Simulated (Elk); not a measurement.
**Bands of CrCuO2 in the lowest magnetic state tried**

Aim: the bands and densities of states of CrCuO2 in the lowest state of several starts.

Calculated with Elk 11.2.3 (patched build); PBE with U = 3.50 eV on Cr d and U = 6.00 eV on Cu d; all-electron APW+lo, Dirac cores, scalar-relativistic bands.

### 1. The structure

Symmetry: R-3m, No. 166, trigonal system. The conventional cell has a = 2.973 Å, b = 2.973 Å, c = 17.100 Å, α = 90.00°, β = 90.00°, γ = 120.00°. Nearest to Cr lie 6 O at 1.99 Å. Nearest to Cu lie 2 O at 1.85 Å. O has 1 Cu at 1.85 Å and 3 Cr at 1.99 Å nearest. Farther neighbours and most contacts between anions are not listed.

### 2. The magnetic state

Bands and densities of states are read from a converged potential, so the magnetic state comes first.

This is the lowest of the starts that converged (antiferro q=(1/2,1/2,1/2) +-+-). Its cell is doubled, so bands are folded, the special points are those of the doubled cell and densities of states count per doubled cell.

The last three numbers of an atom's line are a seed field in its sphere. It points against the wanted moment and shrinks by the factor reducebf each loop.

Input file elk.in:

```
tasks
  0

xctype
  20

rgkmax
  7.0

nempty
  8

swidth
  0.001837

reducebf
  0.6

epsengy
  1e-05

maxscl
  100

lmaxi
  3

lmaxo
  10

lmaxapw
  10

spinpol
  .true.

sppath
  './'

avec
  5.61891165896 3.24408015884 21.54287782073
  0.00000000000 3.24408015884 21.54287782073
  2.80945582948 -1.62204007942 21.54287782073

atoms
  3
  'Cr.in'
  2
  0.7500000000 0.5000000000 0.5000000000   0.000000 0.000000 -0.300000
  0.2500000000 0.5000000000 0.5000000000   0.000000 0.000000 0.300000
  'Cu.in'
  2
  0.0000000000 0.0000000000 0.0000000000   0.000000 0.000000 -0.100000
  0.5000000000 0.0000000000 0.0000000000   0.000000 0.000000 0.100000
  'O.in'
  4
  0.9460400000 0.1079200000 0.1079200000   0.000000 0.000000 0.000000
  0.4460400000 0.1079200000 0.1079200000   0.000000 0.000000 0.000000
  0.5539600000 0.8920800000 0.8920800000   0.000000 0.000000 0.000000
  0.0539600000 0.8920800000 0.8920800000   0.000000 0.000000 0.000000

ngridk
  5 10 10

dft+u
  1 1
  1 2 0.128623 0.000000
  2 2 0.220496 0.000000
```

Command:

```console
OMP_NUM_THREADS=16 elk
```

Numbers of over 12 decimals in the logs are rounded to 6 here.

The program printed:

```text
Warning(init1): few empty states an atom for a second variation :    8.000000000
 they are its basis, with spin, DFT+U, afieldc (12 by default), in Hartree-Fock and RDMFT; 30 and more for pressures
Warning(linengy): could not find 2 linearisation energies in s.c. loop 7
Warning(linengy): could not find 1 linearisation energies in s.c. loop 8
Warning(gndstate): core states of species 2 leak from the muffin-tin :   0.1838858903E-02

--- INFO.OUT ---
┌─────────────────────────┐
│ Elk code version 11.2.3 │
└─────────────────────────┘

All units are atomic (Hartree, Bohr, etc.)

┌─────────────────────────────────────────────────┐
│ Ground-state run starting from atomic densities │
└─────────────────────────────────────────────────┘

Lattice vectors :
   5.618911659       3.244080159       21.54287782
   0.000000000       3.244080159       21.54287782
   2.809455829      -1.622040079       21.54287782

Species : 1 (Cr)
 parameters loaded from : Cr.in
 name : chromium
 nuclear charge    :   -24.00000000
 electronic charge :    24.00000000
 atomic mass :    94783.09202
 muffin-tin radius :    2.298095220
 number of radial points in muffin-tin :    993
 inner part over the whole radius :   0.9985375307E-02
 number on inner part of muffin-tin    :    699
 approximate nuclear radius :   0.6987106690E-04
 number of mesh points to nuclear radius :    329
 atomic positions (lattice), magnetic fields (Cartesian) :
  1 :   0.00000000  0.00000000  0.00000000    0.00000000  0.00000000 -0.30000000
  2 :   0.50000000  0.00000000  0.00000000    0.00000000  0.00000000  0.30000000

Species : 2 (Cu)
 parameters loaded from : Cu.in
 name : copper
 nuclear charge    :   -29.00000000
 electronic charge :    29.00000000
 atomic mass :    115837.2717
 muffin-tin radius :    1.964206321
 number of radial points in muffin-tin :    993
 inner part over the whole radius :   0.9859102991E-02
 number on inner part of muffin-tin    :    697
 approximate nuclear radius :   0.7406004541E-04
 number of mesh points to nuclear radius :    340
 atomic positions (lattice), magnetic fields (Cartesian) :
  1 :   0.25000000  0.50000000  0.50000000    0.00000000  0.00000000 -0.10000000
  2 :   0.75000000  0.50000000  0.50000000    0.00000000  0.00000000  0.10000000

Species : 3 (O)
 parameters loaded from : O.in
 name : oxygen
 nuclear charge    :   -8.000000000
 electronic charge :    8.000000000
 atomic mass :    29165.12205
 muffin-tin radius :    1.410604112
 number of radial points in muffin-tin :    593
 inner part over the whole radius :   0.9985038113E-02
 number on inner part of muffin-tin    :    405
 approximate nuclear radius :   0.5115538663E-04
 number of mesh points to nuclear radius :    176
 atomic positions (lattice), magnetic fields (Cartesian) :
  1 :   0.19604000  0.60792000  0.60792000    0.00000000  0.00000000  0.00000000
  2 :   0.69604000  0.60792000  0.60792000    0.00000000  0.00000000  0.00000000
  3 :   0.80396000  0.39208000  0.39208000    0.00000000  0.00000000  0.00000000
  4 :   0.30396000  0.39208000  0.39208000    0.00000000  0.00000000  0.00000000

Total number of atoms per unit cell :    8
Total muffin-tin volume :    212.1920865
 ratio of muffin-tin to unit cell volume :   0.3602387482

Spin treatment :
 spin-polarised
 global magnetic field (Cartesian) :    0.000000000       0.000000000       0.000000000
 collinear magnetisation in z-direction

Number of Bravais lattice symmetries :   12
Number of crystal symmetries         :   12
Crystal has no inversion symmetry
Complex Hermitian eigensolver will be used

k-point grid :      5    10    10
k-point offset :    0.000000000       0.000000000       0.000000000
k-point set is reduced with full crystal symmetry group
Total number of k-points :      110

Muffin-tin radius times maximum |G+k| :    7.000000000
 using average radius
Maximum |G+k| for APW functions       :    3.952842719
Maximum (1/2)|G+k|²                   :    7.812482782
Maximum |G| for potential and density :    12.00000000
Constant for pseudocharge density :    7
 order of it for each species :   14  14  14
 order of it for pair densities of each species (exact exchange by exxq0 0: 18) :   14  12   5
Radial integration step length :    1

G-vector grid sizes :     90    84    84
Number of G-vectors :    17207

Maximum angular momentum used for
 APW functions            :   10
 outer part of muffin-tin :   10
 inner part of muffin-tin :    3

Number of empty states         :     64
Total number of valence states :    216
Total number of core states    :     52

Third-order local-orbitals added for an l without core states : T
Total number of local-orbitals :    122

Exchange-correlation functional :     20     0     0
 Perdew-Burke-Ernzerhof, Phys. Rev. Lett. 77, 3865 (1996)
 gradient requirement :    1
 generalised gradient approximation (GGA)

DFT+U calculation
 fully localised limit (FLL)
 see Phys. Rev. B 52, R5467 (1995)
 species : 1 (Cr), l = 2, U =   0.12862300, J =   0.00000000
 species : 2 (Cu), l = 2, U =   0.22049600, J =   0.00000000

Smearing type :    3
 Fermi-Dirac
Smearing width :   0.1837000000E-02
Effective electronic temperature (K) :    580.0787206

Mixing type :    3
 Broyden mixing, J. Phys. A: Math. Gen. 17, L317 (1984)

Kohn-Sham potential initialised from atomic data

┌──────────────────────────────┐
│ Self-consistent loop started │
└──────────────────────────────┘

┌─────────────────┐
│ Loop number : 1 │
└─────────────────┘

Energies :
 Fermi                       :     0.248676
 sum of occupied eigenvalues :     -3277.8442568780
 electron kinetic            :      5757.8308784498
 core electron kinetic       :      5156.9913636289
 Coulomb                     :     -11205.000835107
 Coulomb potential           :     -8751.2922487016
 nuclear-nuclear             :     -928.05299034113
 electron-nuclear            :     -11828.851104266
 Hartree                     :      1551.9032595002
 Madelung                    :     -6829.3547107564
 xc potential                :     -283.95638819669
 xc effective B-field        :    -0.382179
 external B-field            :      0.000000
 exchange                    :     -258.44310919740
 correlation                 :     -5.978021
 DFT+U                       :      1.562110
 electron entropic           :    -0.23487105914470E-02
 total energy                :     -5710.0313247713
 (external B-field energy excluded from total)

Density of states at Fermi energy :    213.0526999
 (states/Hartree/unit cell)

Estimated indirect band gap :   0.4099700837E-04
 from k-point 91 to k-point 77
Estimated direct band gap   :   0.5679788340E-02
 at k-point 5

Charges :
 core                        :    52.00000000
 valence                     :    86.00000000
 interstitial                :    13.00877779
 muffin-tins (core leakage)
  species : 1 (Cr)
   atom 1                    :    22.43957476     ( -0.2209540764E-06)
   atom 2                    :    22.43957476     ( -0.2209540764E-06)
  species : 2 (Cu)
   atom 1                    :    25.63531694     (  0.1915020478E-02)
   atom 2                    :    25.63531694     (  0.1915020478E-02)
  species : 3 (O)
   atom 1                    :    7.199004355     (  0.8253723793E-06)
   atom 2                    :    7.199004355     (  0.8253723793E-06)
   atom 3                    :    7.221715053     (  0.8253723727E-06)
   atom 4                    :    7.221715053     (  0.8253723727E-06)
 total in muffin-tins        :    124.9912222
 total calculated charge     :    137.9963508
 total charge                :    138.0000000
 error                       :   0.3649206405E-02

Moments :
 interstitial                :  -0.4623089168E-16
 muffin-tins
  species : 1 (Cr)
   atom 1                    :    2.270506207
   atom 2                    :   -2.270506207
  species : 2 (Cu)
   atom 1                    :    1.738072437
   atom 2                    :   -1.738072437
  species : 3 (O)
   atom 1                    :  -0.1124010471E-01
   atom 2                    :   0.1124010471E-01
   atom 3                    :  -0.2579150565E-01
   atom 4                    :   0.2579150565E-01
 total in muffin-tins        :   0.8743006319E-15
 total moment                :   0.8280697402E-15

[... earlier loops left out ...]

┌──────────────────┐
│ Loop number : 34 │
└──────────────────┘

Energies :
 Fermi                       :     0.260331
 sum of occupied eigenvalues :     -3269.7248980657
 electron kinetic            :      5792.3418394355
 core electron kinetic       :      5155.8839826521
 Coulomb                     :     -11239.707876268
 Coulomb potential           :     -8715.2311134931
 nuclear-nuclear             :     -928.05299034113
 electron-nuclear            :     -11934.481887359
 Hartree                     :      1622.8270014326
 Madelung                    :     -6882.0923195210
 xc potential                :     -346.45530768058
 xc effective B-field        :    -0.380316
 external B-field            :      0.000000
 exchange                    :     -261.35086930334
 correlation                 :     -6.021960
 DFT+U                       :      2.141949
 electron entropic           :    -0.48263379404377E-11
 total energy                :     -5712.5969180400
 (external B-field energy excluded from total)

Density of states at Fermi energy :   0.6063371303E-07
 (states/Hartree/unit cell)

Estimated indirect band gap :   0.8249824999E-01
 from k-point 13 to k-point 27
Estimated direct band gap   :   0.1040625000
 at k-point 53

Charges :
 core                        :    52.00000000
 valence                     :    86.00000000
 interstitial                :    11.76026802
 muffin-tins (core leakage)
  species : 1 (Cr)
   atom 1                    :    22.62258073     ( -0.2209583041E-06)
   atom 2                    :    22.62258073     ( -0.2209583041E-06)
  species : 2 (Cu)
   atom 1                    :    27.36346171     (  0.1838858903E-02)
   atom 2                    :    27.36346171     (  0.1838858903E-02)
  species : 3 (O)
   atom 1                    :    6.566923255     (  0.8506008302E-06)
   atom 2                    :    6.566923255     (  0.8506008302E-06)
   atom 3                    :    6.566900296     (  0.8505864153E-06)
   atom 4                    :    6.566900296     (  0.8505864153E-06)
 total in muffin-tins        :    126.2397320
 total calculated charge     :    137.9964567
 total charge                :    138.0000000
 error                       :   0.3543267254E-02

Moments :
 interstitial                :  -0.6298929302E-16
 muffin-tins
  species : 1 (Cr)
   atom 1                    :    2.866147489
   atom 2                    :   -2.866147489
  species : 2 (Cu)
   atom 1                    :  -0.6707805845E-05
   atom 2                    :   0.6707805845E-05
  species : 3 (O)
   atom 1                    :   0.2256657934E-01
   atom 2                    :  -0.2256657934E-01
   atom 3                    :   0.2266930136E-01
   atom 4                    :  -0.2266930136E-01
 total in muffin-tins        :   0.4510281038E-15
 total moment                :   0.3880388107E-15

┌──────────────────────────────┐
│ Self-consistent loop stopped │
└──────────────────────────────┘

Warning : core states of species 2 leak from the muffin-tin :   0.1838858903E-02

Wrote STATE.OUT
```

It took 43 min on 16 threads of Arm Neoverse V2, shared host; peak memory 3.3 GiB; 9.2 h of CPU time.

Spin moment in the muffin-tin sphere by atom:

| atom | spin moment in the muffin-tin sphere (μB) |
| --- | --- |
| Cr1 | 2.87 |
| Cr2 | -2.87 |
| Cu3 | 0.00 |
| Cu4 | 0.00 |
| O5 | 0.02 |
| O6 | -0.02 |
| O7 | 0.02 |
| O8 | -0.02 |

Read from the output:

| Item | Value |
| --- | --- |
| density of states at the Fermi level | 2.23e-9 states/eV/cell |
| moment between the spheres | 0 μB |
| magnetization | 0 μB |
| final state | antiferromagnetic |

The moments seeded on 2 Cu atoms fell under 0.15 μB.

### 3. Bands and density of states

The potential is kept. Point names follow a standard table for this cell's lattice and can differ from other conventions. The density of states is interpolated from the levels on the mesh (so its value at the Fermi level can differ from the smeared one of the ground-state run), and the bands are solved anew along a path of special points.

Edit elk.in of step 2 so:

```diff
@@ -1,3 +1,5 @@
 tasks
-  0
+  10
+  20
+  15
 
@@ -48,8 +50,8 @@
   2
-  0.7500000000 0.5000000000 0.5000000000   0.000000 0.000000 -0.300000
-  0.2500000000 0.5000000000 0.5000000000   0.000000 0.000000 0.300000
+  0.7500000000 0.5000000000 0.5000000000   0.000000 0.000000 -0.000300
+  0.2500000000 0.5000000000 0.5000000000   0.000000 0.000000 0.000300
   'Cu.in'
   2
-  0.0000000000 0.0000000000 0.0000000000   0.000000 0.000000 -0.100000
-  0.5000000000 0.0000000000 0.0000000000   0.000000 0.000000 0.100000
+  0.0000000000 0.0000000000 0.0000000000   0.000000 0.000000 -0.000100
+  0.5000000000 0.0000000000 0.0000000000   0.000000 0.000000 0.000100
   'O.in'
@@ -68 +70,15 @@
   2 2 0.220496 0.000000
+
+wplot
+  300 60 1
+  -0.35000 0.25000
+
+plot1d
+  7 84
+  0.00000000 0.00000000 0.00000000
+  -0.50000000 -0.50000000 -0.50000000
+  -1.15910784 -0.50000000 -0.82955392
+  -0.84089216 -0.17044608 -0.50000000
+  -0.50000000 0.00000000 -0.50000000
+  0.00000000 0.00000000 0.00000000
+  -0.67044608 0.00000000 -0.33522304
```

Command:

```console
OMP_NUM_THREADS=16 elk
```

The program printed:

```text
┌─────────────────────────────────┐
│ Elk code version 11.2.3 started │
└─────────────────────────────────┘

Info(readinput): the functional depends on the density's gradient
 muffin-tin radial points multiplied by    2.00000
 (not where nrmtscf is given)

┌───────────────────┐
│ Current task : 10 │
└───────────────────┘
Info(checkmt): changed muffin-tin radius of species 1 (Cr) from   2.4000 to   2.2981
Info(checkmt): changed muffin-tin radius of species 2 (Cu) from   2.4000 to   1.9642
Info(checkmt): changed muffin-tin radius of species 3 (O) from   1.8000 to   1.4106

Info(findsymcrys): atomic basis shift (lattice) :
  0.2500000000      0.5000000000      0.5000000000
See GEOMETRY.OUT for new atomic positions

Info(writedos):
 Total density of states written to TDOS.OUT

 Partial density of states written to PDOS_Sss_Aaaaa.OUT
 for all species and atoms

 Spin-quantisation axis :    0.000000000       0.000000000       1.000000000

 Eigenvalues of a random matrix symmetrised with the site
 symmetries in the Yₗₘ basis written to ELMIREP.OUT for all
 species and atoms. Degenerate eigenvalues correspond to
 irreducible representations of each site symmetry group

 Interstitial density of states written to IDOS.OUT

 Fermi energy is at zero in plots

 DOS units are states/Hartree/unit cell

┌───────────────────┐
│ Current task : 20 │
└───────────────────┘

Info(bandstr):
 Band structure plot written to BAND.OUT

 Fermi energy is at zero in plot

 Vertex location lines written to BANDLINES.OUT

┌───────────────────┐
│ Current task : 15 │
└───────────────────┘

Warning(init1): few empty states an atom for a second variation :    8.000000000
 they are its basis, with spin, DFT+U, afieldc (12 by default), in Hartree-Fock and RDMFT; 30 and more for pressures

Info(writelsj):
 muffin-tin L, S and J expectation values written to LSJ.OUT

┌──────────────────┐
│ Elk code stopped │
└──────────────────┘
```

Wall time 4.2 min (16 threads); peak memory 5.4 GiB; 26 min of CPU time.

Electronic bands along the path, in eV, zero at the Fermi level; # counts the bands kept:

| point | up #24 | up #25 | up #26 | up #27 | down #24 | down #25 | down #26 | down #27 |
| --- | --- | --- | --- | --- | --- | --- | --- | --- |
| Γ | -2.06 | -2.06 | 1.54 | 2.61 | -2.06 | -2.06 | 1.54 | 2.61 |
| 0.40 of the way | -2.11 | -2.11 | 1.64 | 2.61 | -2.11 | -2.11 | 1.64 | 2.61 |
| T | -2.36 | -2.11 | 2.06 | 2.18 | -2.36 | -2.11 | 2.06 | 2.18 |
| halfway | -2.09 | -1.85 | 1.53 | 1.70 | -2.09 | -1.85 | 1.53 | 1.70 |
| H2 | -1.10 | -1.09 | 2.20 | 2.21 | -1.10 | -1.09 | 2.20 | 2.21 |
| halfway | -1.09 | -1.09 | 2.19 | 2.21 | -1.09 | -1.09 | 2.19 | 2.21 |
| H0 | -1.10 | -1.09 | 2.20 | 2.21 | -1.10 | -1.09 | 2.20 | 2.21 |
| halfway | -1.24 | -1.09 | 2.20 | 2.26 | -1.24 | -1.09 | 2.20 | 2.26 |
| L | -1.34 | -1.12 | 1.81 | 2.19 | -1.34 | -1.12 | 1.81 | 2.19 |
| 0.47 of the way | -1.97 | -1.96 | 1.31 | 1.97 | -1.97 | -1.96 | 1.31 | 1.97 |
| Γ | -2.06 | -2.06 | 1.54 | 2.61 | -2.06 | -2.06 | 1.54 | 2.61 |
| 0.48 of the way | -2.05 | -1.86 | 1.45 | 1.85 | -2.05 | -1.86 | 1.45 | 1.85 |
| S0 | -1.09 | -1.09 | 2.19 | 2.21 | -1.09 | -1.09 | 2.19 | 2.21 |

The density of states has structure finer than the step of the table below, so its rows give means over 0.5 eV, whole bins alone (the curve runs from -9.52 to 6.75 eV). Peaks (eV: height): up = down -3.76: 7.94, -2.99: 12.2, 2.61: 5.70, 4.24: 6.94; Cr1 d up -2.99: 2.22, -2.39: 2.69, -2.07: 2.19, 2.61: 1.69; Cr1 d down 2.56: 2.26, 3.16: 1.99, 3.70: 3.35, 4.24: 4.69; Cu3 d up -3.76: 2.92, -2.99: 3.92; Cu3 d down -3.76: 2.92, -2.99: 3.92.

Table of density of states by energy, zero at the Fermi level; means over each step; values in states/eV/cell:

| energy (eV) | up = down | Cr1 d up | Cr1 d down | Cu3 d up | Cu3 d down | O5 p up | O5 p down |
| --- | --- | --- | --- | --- | --- | --- | --- |
| -9.0 | 0 | 0 | 0 | 0 | 0 | 0 | 0 |
| -8.5 | 0.111 | 0.0158 | 8.3e-4 | 0.00343 | 0.00343 | 0.00362 | 0.0159 |
| -8.0 | 1.41 | 0.237 | 0.00641 | 0.0439 | 0.0439 | 0.0293 | 0.215 |
| -7.5 | 2.13 | 0.212 | 0.0426 | 0.0824 | 0.0824 | 0.162 | 0.247 |
| -7.0 | 2.32 | 0.130 | 0.0710 | 0.0969 | 0.0967 | 0.302 | 0.172 |
| -6.5 | 2.51 | 0.210 | 0.0908 | 0.0919 | 0.0921 | 0.298 | 0.219 |
| -6.0 | 3.25 | 0.360 | 0.0960 | 0.163 | 0.163 | 0.291 | 0.373 |
| -5.5 | 3.67 | 0.303 | 0.213 | 0.220 | 0.220 | 0.445 | 0.341 |
| -5.0 | 4.36 | 0.266 | 0.173 | 0.329 | 0.329 | 0.551 | 0.397 |
| -4.5 | 3.48 | 0.186 | 0.0669 | 0.338 | 0.338 | 0.425 | 0.320 |
| -4.0 | 2.91 | 0.103 | 0.0163 | 0.918 | 0.918 | 0.109 | 0.0788 |
| -3.5 | 4.97 | 0.464 | 0.0166 | 1.79 | 1.79 | 0.0613 | 0.0655 |
| -3.0 | 9.84 | 1.44 | 0.108 | 3.21 | 3.21 | 0.296 | 0.157 |
| -2.5 | 3.55 | 1.20 | 0.0235 | 0.630 | 0.629 | 0.120 | 0.160 |
| -2.0 | 3.16 | 1.21 | 0.0152 | 0.395 | 0.396 | 0.0431 | 0.277 |
| -1.5 | 1.89 | 0.233 | 0.0165 | 0.510 | 0.510 | 0.0341 | 0.0823 |
| -1.0 | 0.430 | 0.0373 | 0.00418 | 0.131 | 0.131 | 0.00879 | 0.0150 |
| -0.5 | 0 | 0 | 0 | 0 | 0 | 0 | 0 |
| 0.0 | 0 | 0 | 0 | 0 | 0 | 0 | 0 |
| 0.5 | 0 | 0 | 0 | 0 | 0 | 0 | 0 |
| 1.0 | 0.00654 | 0.00265 | 4.9e-4 | 4.1e-4 | 4.1e-4 | 6.9e-5 | 6.9e-5 |
| 1.5 | 1.34 | 0.488 | 0.119 | 0.0791 | 0.0793 | 0.0149 | 0.0326 |
| 2.0 | 2.51 | 0.834 | 0.342 | 0.114 | 0.114 | 0.0317 | 0.0963 |
| 2.5 | 2.92 | 0.898 | 0.965 | 0.0402 | 0.0402 | 0.0326 | 0.154 |
| 3.0 | 3.64 | 0.576 | 1.51 | 0.0822 | 0.0819 | 0.0657 | 0.147 |
| 3.5 | 2.94 | 0.0424 | 2.11 | 0.0293 | 0.0294 | 0.0857 | 0.0218 |
| 4.0 | 2.12 | 0.0143 | 1.43 | 0.0176 | 0.0176 | 0.104 | 0.0138 |
| 4.5 | 2.53 | 0.0236 | 1.62 | 0.0319 | 0.0319 | 0.174 | 0.0242 |
| 5.0 | 8.9e-4 | 1.2e-5 | 2.8e-4 | 1.2e-5 | 1.2e-5 | 4.1e-5 | 1.2e-5 |
| 5.5 | 0.0159 | 1.3e-4 | 6.2e-4 | 1.0e-4 | 1.0e-4 | 2.1e-4 | 2.5e-4 |
| 6.0 | 0.343 | 0.00329 | 0.0116 | 0.0129 | 0.0129 | 0.00770 | 0.00730 |

### 4. Results

| Item | Value |
| --- | --- |
| state | antiferromagnetic |
| largest moment | 2.87 μB |

**Reading.** Right at the Fermi level (the table gives means over its steps) the density of states is 0 states/eV a cell for spin up and 0 for spin down: a gap in both channels. Within the window shown, the centres of the Cr1 d states of the two spins lie 4.4 eV apart, a rough measure of the splitting of the spins, to which the U adds. The state is the lowest of the starts that converged. These are Kohn–Sham levels without spin–orbit coupling. A linearisation energy was not found in some loops, which can move the energies.

[Logs and program files are shortened in this print: banners, set-up blocks, solver, clock and traceback lines can be left out without a mark of their own.]

[Logs are printed without paths, hosts, clocks, repeated set-up lines and the standing remarks that a program may print on its own settings, such as how far it seeks lower states.]

[Hosts, paths, dates, database ids (printed as entryN), source tags and the programs' standing remarks are cut or masked in the printed files.]

[Where a cell is said to come from a database of computed structures, the database is the Materials Project.]
